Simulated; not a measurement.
# The hydrogen interstitial H_i (4-fold void) in MgS (F-43m) at charge +1

How does the lattice of MgS (F-43m) respond to H_i (4-fold void) at charge +1, and which states lie at the filling edge? The model is a cell of 54 host atoms with 1 H put in.

Method: plane-wave PAW DFT, PBEsol; relaxation and single points of a defect supercell at fixed charge in a uniform background.

## (1) The structure

The cell holds 55 atoms: 27 Mg, 27 S and 1 H. Its edges and angles: a = 11.989 Å, b = 11.989 Å, c = 11.989 Å, α = 60.0°, β = 60.0°, γ = 60.0°. It derives from MgS (space group F-43m). Nearest the centre at fractional (0.250, 0.250, 0.917): H55 at 0.00 Å, Mg25 at 2.45 Å, Mg19 at 2.45 Å, Mg7 at 2.45 Å, Mg29 at 2.45 Å, S20 at 2.83 Å, S8 at 2.83 Å, S2 at 2.83 Å. The cell carries charge +1.

As a file:

```xyz
55
Lattice="0.0000 8.4773 8.4773 8.4773 0.0000 8.4773 8.4773 8.4773 0.0000" Properties=species:S:1:pos:R:3 pbc="T T T"
Mg    0.0000    0.0000    0.0000
S     1.4129    1.4129    1.4129
Mg    2.8258    2.8258    0.0000
S     4.2386    4.2386    1.4129
Mg    5.6515    5.6515    0.0000
S     7.0644    7.0644    1.4129
Mg    2.8258    0.0000    2.8258
S     4.2386    1.4129    4.2386
Mg    5.6515    2.8258    2.8258
S     7.0644    4.2386    4.2386
Mg    8.4773    5.6515    2.8258
S     9.8902    7.0644    4.2386
Mg    5.6515    0.0000    5.6515
S     7.0644    1.4129    7.0644
Mg    8.4773    2.8258    5.6515
S     9.8902    4.2386    7.0644
Mg   11.3031    5.6515    5.6515
S    12.7159    7.0644    7.0644
Mg    0.0000    2.8258    2.8258
S     1.4129    4.2386    4.2386
Mg    2.8258    5.6515    2.8258
S     4.2386    7.0644    4.2386
Mg    5.6515    8.4773    2.8258
S     7.0644    9.8902    4.2386
Mg    2.8258    2.8258    5.6515
S     4.2386    4.2386    7.0644
Mg    5.6515    5.6515    5.6515
S     7.0644    7.0644    7.0644
Mg    8.4773    8.4773    5.6515
S     9.8902    9.8902    7.0644
Mg    5.6515    2.8258    8.4773
S     7.0644    4.2386    9.8902
Mg    8.4773    5.6515    8.4773
S     9.8902    7.0644    9.8902
Mg   11.3031    8.4773    8.4773
S    12.7159    9.8902    9.8902
Mg    0.0000    5.6515    5.6515
S     1.4129    7.0644    7.0644
Mg    2.8258    8.4773    5.6515
S     4.2386    9.8902    7.0644
Mg    5.6515   11.3031    5.6515
S     7.0644   12.7159    7.0644
Mg    2.8258    5.6515    8.4773
S     4.2386    7.0644    9.8902
Mg    5.6515    8.4773    8.4773
S     7.0644    9.8902    9.8902
Mg    8.4773   11.3031    8.4773
S     9.8902   12.7159    9.8902
Mg    5.6515    5.6515   11.3031
S     7.0644    7.0644   12.7159
Mg    8.4773    8.4773   11.3031
S     9.8902    9.8902   12.7159
Mg   11.3031   11.3031   11.3031
S    12.7159   12.7159   12.7159
H     9.8902    9.8902    4.2386
```

The host's dielectric constants go in as inputs: 4.14 for the electrons alone, 6.69 with the ions, from a response run on this crystal (DFPT, PBEsol) at that run's own cell.

The cell's shortest repeat is 12.0 Å.

## (2) Relaxation, PBEsol

Each atom starts 0.03 Å or so off its site in a random direction: a symmetric start keeps its symmetry, and would miss off-centre moves and Jahn–Teller distortions. Forces are taken at the zone centre alone. The cell holds 1 electron fewer than the neutral one, with a uniform background that keeps it neutral on the whole.

Input file qp1.relax_smeared/input.yaml:

```yaml
crystal:
  lattice:
    - [0.0, 2.8257662, 2.8257662]
    - [2.8257662, 0.0, 2.8257662]
    - [2.8257662, 2.8257662, 0.0]
  atoms:
    - { symbol: Mg, position: [0.0, 0.0, 0.0] }
    - { symbol: S, position: [0.25, 0.25, 0.25] }
  supercell: [3, 3, 3]
  defects: [{ interstitial: { symbol: H, position: [0.25, 0.25, 0.916667] } }]
total_charge: 1
basis:
  ecutwfc: 420
  xc_grid: 2
hamiltonian:
  xc: pbesol
kpoints:
  mp_grid: { grid: [1, 1, 1] }
scf:
  occupations: { method: fermi_dirac, width: 0.01 }
  max_iter: 80
output:
  forces: true
  charged_corrections: { epsilon: 4.14, static_epsilon: 6.69 }
relax:
  f_tol: 0.01
  max_steps: 80
  random_displacement: { amplitude: 0.03, seed: 7 }
checkpoint:
  write: "../qp1.relax_smeared.run"
  compress: false
  write_wavefunctions: true
  write_every: 100000
```

The run is started by

```
$ dft run input.yaml --threads 4 --pin off --max-ram 7536MiB --backend cpu --events-out ev --progress --plain --runs-dir out
```

Numbers of over 12 decimals in the logs are rounded to 6 here.

The log of the run:

```text
[... repeated set-up lines and file paths are left out, and long positions are rounded to six places ...]
Engine: dft, x86_64-unknown-linux-gnu
Pseudopotentials: kind: paw
Pseudopotential: Mg, paw, valence charge 10, recommended cutoff 420 eV (normal), Mg.paw
Pseudopotential: S, paw, valence charge 6, recommended cutoff 420 eV (normal), S.paw
Pseudopotential: H, paw, valence charge 1, recommended cutoff 420 eV (normal), H.paw
Functional definition: PBEsol
  exchange = pbesol_x
  correlation = pbesol_c
Crystal: 55 atoms, lattice volume = 1218.435 Å³
Basis set: ecut = 420 eV, 23589 PW (Γ), exchange–correlation on 162×162×162 points (8 copies of the dense FFT grid, shifted against one another)
Bands: 271, of which v1, the nominal top of the filled ones, is band 216 counted from 1 (215 counted from 0)
Symmetry: 1 space group operations
k-points: 1
Non-local potential: Mg, projectors of the file, l = 0: 3, l = 1: 2, l = 2: 1
Non-local potential: S, projectors of the file, l = 0: 2, l = 1: 2, l = 2: 2
Non-local potential: H, projectors of the file, l = 0: 2, l = 1: 1
PAW form: soft (Blöchl's): semilocal exchange-correlation on the pseudo side does not see the compensation charge
PAW frozen core: Mg, regenerated for the run's functional, and the local potential with it (the file was generated under x = pbe(κ = 0.804, μ = 0.219515), c = pbe(β = 0.066725))
PAW frozen core: S, regenerated for the run's functional, and the local potential with it (the file was generated under x = pbe(κ = 0.804, μ = 0.219515), c = pbe(β = 0.066725))
PAW one-centre angular grid: Mg, 110 points (default); XC on 64 Gauss nodes
PAW one-centre angular grid: S, 110 points (default); XC on 64 Gauss nodes
PAW one-centre angular grid: H, 110 points (default); XC on 64 Gauss nodes
Initial density: superposition of atomic densities (neutral atoms scaled as one to the charged cell's electrons: chi_scale 0, normalization atom), corrected by the library's trained network
Initial wavefunctions: pseudopotential atomic-orbital guess
Functional: x = pbesol(κ = 0.804, μ = 0.123457), c = pbesol(β = 0.046)
SCF iter   1: F=—  HF=-75609.336406 eV  |F-HF|=—  |Δ(HF+E_count)|=         —  Δρ=1.40e-2  dr2=6.52e0  ethr=1.77e-3  ⟨swp⟩=6.0  Hψ=1168  notcnv=0  defer=21
preconditioner: auto → Resta (q_TF=auto, 2.295 Å⁻¹)  ε∞=3.6  [insulator: Δε(μ)=1.684 eV  Ē_g=9.662 eV  σ=0.010 eV  W_gap=1.00  n_scr=258 (ndim 8)  ℏωp=15.6 eV  f_vac=0.019  D(μ)=0.00/eV (n_scr^D=0)  ε∞_Penn≈3.6]
SCF iter   2: F=—  HF=-75607.692838 eV  |F-HF|=—  |Δ(HF+E_count)|=    1.64e0  Δρ=4.85e-3  dr2=8.00e-1  ethr=1.51e-3  ⟨swp⟩=3.0  Hψ=402  notcnv=0  defer=47
SCF iter   3: F=—  HF=-75607.925759 eV  |F-HF|=—  |Δ(HF+E_count)|=   2.33e-1  Δρ=1.49e-2  dr2=7.32e0  ethr=1.85e-4  ⟨swp⟩=3.0  Hψ=405  notcnv=0  defer=48  recentre
SCF iter   4: F=—  HF=-75607.780532 eV  |F-HF|=—  |Δ(HF+E_count)|=   1.45e-1  Δρ=5.89e-3  dr2=1.28e0  ethr=1.85e-4  ⟨swp⟩=3.0  Hψ=407  notcnv=0  defer=47
SCF iter   5: F=—  HF=-75607.596438 eV  |F-HF|=—  |Δ(HF+E_count)|=   1.84e-1  Δρ=4.07e-3  dr2=6.49e-1  ethr=1.85e-4  ⟨swp⟩=3.0  Hψ=401  notcnv=0  defer=47
SCF iter   6: F=—  HF=-75607.527733 eV  |F-HF|=—  |Δ(HF+E_count)|=   6.87e-2  Δρ=3.37e-3  dr2=4.18e-1  ethr=1.50e-4  ⟨swp⟩=2.0  Hψ=225  notcnv=0  defer=47
SCF iter   7: F=—  HF=-75607.596496 eV  |F-HF|=—  |Δ(HF+E_count)|=   6.88e-2  Δρ=1.30e-2  dr2=6.03e0  ethr=9.68e-5  ⟨swp⟩=3.0  Hψ=404  notcnv=0  defer=48  recentre
SCF iter   8: F=—  HF=-75607.500481 eV  |F-HF|=—  |Δ(HF+E_count)|=   9.60e-2  Δρ=2.61e-3  dr2=2.46e-1  ethr=9.68e-5  ⟨swp⟩=2.0  Hψ=305  notcnv=0  defer=48
SCF iter   9: F=—  HF=-75607.490841 eV  |F-HF|=—  |Δ(HF+E_count)|=   9.64e-3  Δρ=5.33e-4  dr2=1.07e-2  ethr=5.70e-5  ⟨swp⟩=1.0  Hψ=312  notcnv=0  defer=48
SCF iter  10: F=—  HF=-75607.492154 eV  |F-HF|=—  |Δ(HF+E_count)|=   1.31e-3  Δρ=1.45e-3  dr2=7.36e-2  ethr=2.48e-6  ⟨swp⟩=1.0  Hψ=223  notcnv=0  defer=48
SCF iter  11: F=—  HF=-75607.491083 eV  |F-HF|=—  |Δ(HF+E_count)|=   1.07e-3  Δρ=1.04e-3  dr2=3.83e-2  ethr=2.48e-6  ⟨swp⟩=2.0  Hψ=224  notcnv=0  defer=48
SCF iter  12: F=—  HF=-75607.490609 eV  |F-HF|=—  |Δ(HF+E_count)|=   4.74e-4  Δρ=1.77e-4  dr2=1.11e-3  ethr=2.48e-6  ⟨swp⟩=1.0  Hψ=223  notcnv=0  defer=48
SCF iter  13: F=—  HF=-75607.491484 eV  |F-HF|=—  |Δ(HF+E_count)|=   8.75e-4  Δρ=3.02e-5  dr2=3.16e-5  ethr=2.58e-7  ⟨swp⟩=1.0  Hψ=223  notcnv=0  defer=48
SCF iter  14: F=-75607.491482 eV  HF=-75607.491483 eV  |F-HF|=1.21e-6  |Δ(HF+E_count)|=   5.77e-7  Δρ=6.69e-6  dr2=1.47e-6  ethr=5.79e-10  ⟨swp⟩=2.0  Hψ=686  notcnv=0
SCF 1 converged in 14 iterations: F = -75607.491482 eV  dr2 = 1.47e-6
  greatest PAW one-centre occupation: 1.000 electrons in one spin orbital (limit 2), on the Mg atom at site 22 (counted from 0), in its partial waves of l = 0
relax step   1: F+E_penalty+E_count = -75607.49148214 eV  Δ(F+E_penalty+E_count) = +0.000e0 eV  max|allowed force component| = 4.124e-1 eV/Å  Δτ_max = 0.0000 Å  (14 SCF iters, dr2 threshold 2.50e-6 eV, accepted)
[... the SCF cycles and remarks between the steps are left out from here to the last step ...]
relax step   2: F+E_penalty+E_count = -75607.76916475 eV  Δ(F+E_penalty+E_count) = -2.777e-1 eV  max|allowed force component| = 4.726e-1 eV/Å  Δτ_max = 0.1579 Å  (11 SCF iters, dr2 threshold 1.06e-5 eV, accepted)
relax step   3: F+E_penalty+E_count = -75608.00930437 eV  Δ(F+E_penalty+E_count) = -2.401e-1 eV  max|allowed force component| = 9.738e-1 eV/Å  Δτ_max = 0.1951 Å  (6 SCF iters, dr2 threshold 1.40e-5 eV, accepted)
relax step   4: F+E_penalty+E_count = -75608.33853276 eV  Δ(F+E_penalty+E_count) = -3.292e-1 eV  max|allowed force component| = 1.598e0 eV/Å  Δτ_max = 0.1952 Å  (5 SCF iters, dr2 threshold 1.00e-4 eV, accepted)
relax step   5: F+E_penalty+E_count = -75608.64578445 eV  Δ(F+E_penalty+E_count) = -3.073e-1 eV  max|allowed force component| = 1.989e0 eV/Å  Δτ_max = 0.2000 Å  (5 SCF iters, dr2 threshold 1.00e-4 eV, accepted)
relax step   6: F+E_penalty+E_count = -75609.02867380 eV  Δ(F+E_penalty+E_count) = -3.829e-1 eV  max|allowed force component| = 2.307e0 eV/Å  Δτ_max = 0.2000 Å  (4 SCF iters, dr2 threshold 1.00e-4 eV, accepted)
relax step   7: F+E_penalty+E_count = -75609.84404169 eV  Δ(F+E_penalty+E_count) = -8.154e-1 eV  max|allowed force component| = 2.110e0 eV/Å  Δτ_max = 0.1949 Å  (4 SCF iters, dr2 threshold 1.00e-4 eV, accepted)
relax step   8: F+E_penalty+E_count = -75609.97488199 eV  Δ(F+E_penalty+E_count) = -1.308e-1 eV  max|allowed force component| = 4.155e0 eV/Å  Δτ_max = 0.1973 Å  (4 SCF iters, dr2 threshold 1.00e-4 eV, accepted)
relax step   9: F+E_penalty+E_count = -75610.32930146 eV  Δ(F+E_penalty+E_count) = -3.544e-1 eV  max|allowed force component| = 3.944e-1 eV/Å  Δτ_max = 0.1934 Å  (5 SCF iters, dr2 threshold 1.00e-4 eV, accepted)
relax step  10: F+E_penalty+E_count = -75610.37241252 eV  Δ(F+E_penalty+E_count) = -4.311e-2 eV  max|allowed force component| = 4.120e-1 eV/Å  Δτ_max = 0.2000 Å  (5 SCF iters, dr2 threshold 9.72e-6 eV, accepted)
relax step  11: F+E_penalty+E_count = -75610.40400304 eV  Δ(F+E_penalty+E_count) = -3.159e-2 eV  max|allowed force component| = 3.649e-1 eV/Å  Δτ_max = 0.1950 Å  (5 SCF iters, dr2 threshold 1.06e-5 eV, accepted)
relax step  12: F+E_penalty+E_count = -75610.43712255 eV  Δ(F+E_penalty+E_count) = -3.312e-2 eV  max|allowed force component| = 1.848e-1 eV/Å  Δτ_max = 0.2000 Å  (4 SCF iters, dr2 threshold 1.00e-4 eV, accepted)
relax step  13: F+E_penalty+E_count = -75610.46153826 eV  Δ(F+E_penalty+E_count) = -2.442e-2 eV  max|allowed force component| = 4.276e-2 eV/Å  Δτ_max = 0.2000 Å  (5 SCF iters, dr2 threshold 8.75e-6 eV, accepted)
relax step  14: F+E_penalty+E_count = -75610.47204920 eV  Δ(F+E_penalty+E_count) = -1.051e-2 eV  max|allowed force component| = 2.462e-2 eV/Å  Δτ_max = 0.1913 Å  (7 SCF iters, dr2 threshold 1.14e-7 eV, accepted)
relax step  15: F+E_penalty+E_count = -75610.46905663 eV  Δ(F+E_penalty+E_count) = +2.993e-3 eV  max|allowed force component| = 2.180e-1 eV/Å  Δτ_max = 0.1951 Å  (6 SCF iters, rejected (line search))
relax step  16: F+E_penalty+E_count = -75610.47356261 eV  Δ(F+E_penalty+E_count) = -1.513e-3 eV  max|allowed force component| = 1.015e-2 eV/Å  Δτ_max = 0.0765 Å  (6 SCF iters, accepted)
relax step  17: F+E_penalty+E_count = -75610.47327432 eV  Δ(F+E_penalty+E_count) = +2.883e-4 eV  max|allowed force component| = 4.229e-2 eV/Å  Δτ_max = 0.0758 Å  (6 SCF iters, rejected (line search))
relax step  18: F+E_penalty+E_count = -75610.47378037 eV  Δ(F+E_penalty+E_count) = -2.178e-4 eV  max|allowed force component| = 2.026e-3 eV/Å  Δτ_max = 0.0293 Å  (5 SCF iters, accepted)
SCF iter   1: F=—  HF=-75610.473126 eV  |F-HF|=—  |Δ(HF+E_count)|=         —  Δρ=2.41e-4  dr2=3.26e-4  ethr=8.17e-7  ⟨swp⟩=6.0  Hψ=761  notcnv=0  defer=45
SCF iter   2: F=—  HF=-75610.473127 eV  |F-HF|=—  |Δ(HF+E_count)|=   8.76e-7  Δρ=1.29e-4  dr2=9.58e-5  ethr=7.56e-8  ⟨swp⟩=2.0  Hψ=418  notcnv=0  defer=45
SCF iter   3: F=—  HF=-75610.473807 eV  |F-HF|=—  |Δ(HF+E_count)|=   6.80e-4  Δρ=9.33e-6  dr2=1.56e-6  ethr=2.22e-8  ⟨swp⟩=2.0  Hψ=393  notcnv=0  defer=45
SCF iter   4: F=—  HF=-75610.473808 eV  |F-HF|=—  |Δ(HF+E_count)|=   2.73e-7  Δρ=3.48e-6  dr2=2.26e-7  ethr=3.62e-10  ⟨swp⟩=3.0  Hψ=414  notcnv=0  defer=45
SCF iter   5: F=-75610.473808 eV  HF=-75610.473808 eV  |F-HF|=2.65e-9  |Δ(HF+E_count)|=   5.79e-8  Δρ=7.18e-7  dr2=1.09e-8  ethr=2.31e-11  ⟨swp⟩=5.0  Hψ=800  notcnv=0
SCF 19 converged in 5 iterations: F = -75610.473808 eV  dr2 = 1.09e-8
relax step  19: F+E_penalty+E_count = -75610.47380756 eV  Δ(F+E_penalty+E_count) = -2.719e-5 eV  max|allowed force component| = 4.227e-3 eV/Å  Δτ_max = 0.0189 Å  (5 SCF iters, accepted)
NSCF: frozen V_eff on 1 k-points
the band table was solved once a step of the walk had ended and its energy, with any forces and stress, was formed, with the checks that follow a solve (1100 applications of the Hamiltonian). They found nothing against the state; [...]
SCF converged after 5 iterations
Free energy (F): -75610.473808 eV
Harris-Foulkes:  -75610.473808 eV  (|F-HF|=2.65e-9)
Internal energy: -75610.473808 eV  (E = F + TS)
E sigma→0 (E₀):  -75610.473808 eV
Fermi energy:    4.813097 eV
--- Per-component energies (eV) ---
  E_band       = -9935.034989
  E_kinetic    = 4982.570589
  E_local      = -50881.415583  (includes V_loc(G=0)·N_el)
  E_nonlocal   = 3358.407669
  E_hartree    = 18428.045540
  E_xc         = -3395.240909
  E_vxc        = -3396.756505  (∫ρ·V_xc dr)
  E_paw        = -23366.184047  (= ΣΔE_a)
  E_vpaw       = -853.931056  (= ΣTr[D̂ρ^β])
  E_aug_tail   = -0.001154  (compensation charges beyond the density's cutoff)
  E_ewald      = -24739.917826
  E_core_change = 3.261912  (= ΣΔE_core)
  E_smearing   = -0.000000  (= −TS)
  E_closure    = -0.000000  (closes the sum)
  E_deformation_potential = 10.557443  (in the stress; not in F)
  Σ components = -75610.473808   (vs F -75610.473808, Δ=0.00e0)
--- Forces (eV/Å), atoms counted from 1 ---
  atom   1  Mg     0.00011588     0.00019582     0.00079821
  atom   2  S     -0.00000001    -0.00031741    -0.00000073
  [... 4 atoms left out ...]
  atom   7  Mg    -0.00066461     0.00011622    -0.00002007
  atom   8  S      0.00115008     0.00034989     0.00058280
  [... 10 atoms left out ...]
  atom  19  Mg    -0.00110061    -0.00125651     0.00082110
  atom  20  S      0.00023516     0.00056523    -0.00044479
  [... 3 atoms left out ...]
  atom  24  S      0.00366865    -0.00371965    -0.00385278
  atom  25  Mg    -0.00110168    -0.00016435    -0.00029440
  [... 3 atoms left out ...]
  atom  29  Mg    -0.00101396     0.00121301    -0.00062524
  atom  30  S      0.00037146    -0.00020214     0.00033965
  [... 24 atoms left out ...]
  atom  55  H     -0.00379939     0.00422736     0.00369134
  max |Σ_I F_I| component: 2.20e-5 eV/Å
--- Charged-cell corrections in eV (Makov–Payne, q = +1.000 e, ε = 6.690) ---
  F (periodic)     = -75610.473808  (uncorrected; the corrections below are reported, never added to it)
  E_corr1          = +0.291028  (monopole, q²α_M/2εL)
  F Makov-Payne    = -75610.182780  (F + E_corr1; no measured alignment; for a localised charge, not one spread in a band: unchecked)
  no potential alignment in this run, which stands beside a crystal: run the host's input off dft write-host-input, and read the two finished runs by dft place-levels (neither reads a slab, a wire or a sheet, whose cell leaves a vacuum)
--- Band table (eV) ---
  k-point 0: bands = ["-70.8905", "-70.4426", "-70.4422", "-70.4418", [... 263 left out ...] "10.9466", "10.9802", "10.9803", "10.9894"]
--- Relaxed structure (19 steps of the walk, 17 accepted, 0 SCFs on fresh bases) ---
  F+E_penalty+E_count = -75610.47380756 eV   max|allowed force component| = 4.227e-3 eV/Å
  atoms:
    - { symbol: Mg, position: [-0.001135, -8.795925053828584e-5, 0.003594] }
    - { symbol: S, position: [0.082374, 0.086305, 0.084587] }
    [... 4 atoms left out ...]
    - { symbol: Mg, position: [-0.001147, 0.337198, 0.003602] }
    - { symbol: S, position: [0.083696, 0.418929, 0.085333] }
    [... 10 atoms left out ...]
    - { symbol: Mg, position: [0.329443, -0.005717, 0.021587] }
    - { symbol: S, position: [0.417708, 0.086288, 0.086224] }
    [... 3 atoms left out ...]
    - { symbol: S, position: [0.380692, 0.097510, 0.763866] }
    - { symbol: Mg, position: [0.332585, 0.336546, 0.002932] }
    [... 3 atoms left out ...]
    - { symbol: Mg, position: [0.329458, 0.355232, 0.660640] }
    - { symbol: S, position: [0.417712, 0.419848, 0.752672] }
    [... 24 atoms left out ...]
    - { symbol: H, position: [0.240791, 0.144185, 0.810344] }
```

It took 50 s on 4 threads of Intel Xeon 6975P-C (Granite Rapids), shared host; peak memory 1.5 GiB; 3.1 min of CPU time.

The steps of the relaxation:

| step | energy less that of the first step (eV) | largest force component (eV/Å) |
| --- | --- | --- |
| 1 | 0.0000 | 0.4124 |
| 2 | -0.2777 | 0.4726 |
| 3 | -0.5178 | 0.9738 |
| 4 | -0.8471 | 1.5980 |
| 5 | -1.1543 | 1.9891 |
| 6 | -1.5372 | 2.3072 |
| 7 | -2.3526 | 2.1099 |
| 8 | -2.4834 | 4.1554 |
| 9 | -2.8378 | 0.3944 |
| 10 | -2.8809 | 0.4120 |
| 11 | -2.9125 | 0.3649 |
| 12 | -2.9456 | 0.1848 |
| 13 | -2.9701 | 0.0428 |
| 14 | -2.9806 | 0.0246 |
| 15 | -2.9776 | 0.2180 |
| 16 | -2.9821 | 0.0102 |
| 17 | -2.9818 | 0.0423 |
| 18 | -2.9823 | 0.0020 |
| 19 | -2.9823 | 0.0042 |

Relaxation steps 15, 17 were tried and not accepted.

The atoms that moved most (Å, from the sites as typed, ahead of the random displacement, the mean shift of all atoms taken out):

| atom | dx | dy | dz | length |
| --- | --- | --- | --- | --- |
| H55 | -1.801 | -0.976 | -0.974 | 2.268 |
| Mg41 | -0.225 | 0.277 | 0.276 | 0.451 |
| S24 | 0.235 | -0.184 | -0.184 | 0.350 |
| Mg29 | 0.132 | -0.080 | 0.154 | 0.218 |
| Mg19 | 0.132 | 0.154 | -0.080 | 0.218 |
| Mg23 | -0.103 | -0.080 | -0.080 | 0.153 |
| S42 | 0.069 | 0.026 | 0.026 | 0.079 |
| Mg45 | 0.046 | 0.008 | 0.053 | 0.071 |

The largest force component ends at 0.0042 eV/Å, within the tolerance of 0.01 eV/Å. The energy fell by 2.98 eV, counted from the randomly displaced start.

Neighbours of H55 at the end:

| atom | distance (Å) |
| --- | --- |
| S24 | 1.369 |
| Mg23 | 2.644 |
| Mg29 | 2.645 |
| Mg19 | 2.646 |
| S6 | 2.770 |
| S12 | 2.771 |
| S2 | 2.773 |
| Mg11 | 3.324 |
| Mg1 | 3.326 |
| Mg7 | 3.326 |

Among the atoms that came to bonding distance: S24–H55 1.37 Å (from 2.83).

[end of part 1 of 2]

[Logs are printed without paths, hosts, clocks, repeated set-up lines and the standing remarks that a program may print on its own settings, such as how far it seeks lower states.]

[Hosts, paths, dates, database ids (printed as entryN), source tags and the programs' standing remarks are cut or masked in the printed files.]

[A defect's name tells the site on which it was built; relaxed atoms can leave that site.]

[For some hosts the program warned that the k-mesh of the response run may be too coarse for force constants and the static dielectric constant; such warnings are not shown here.]
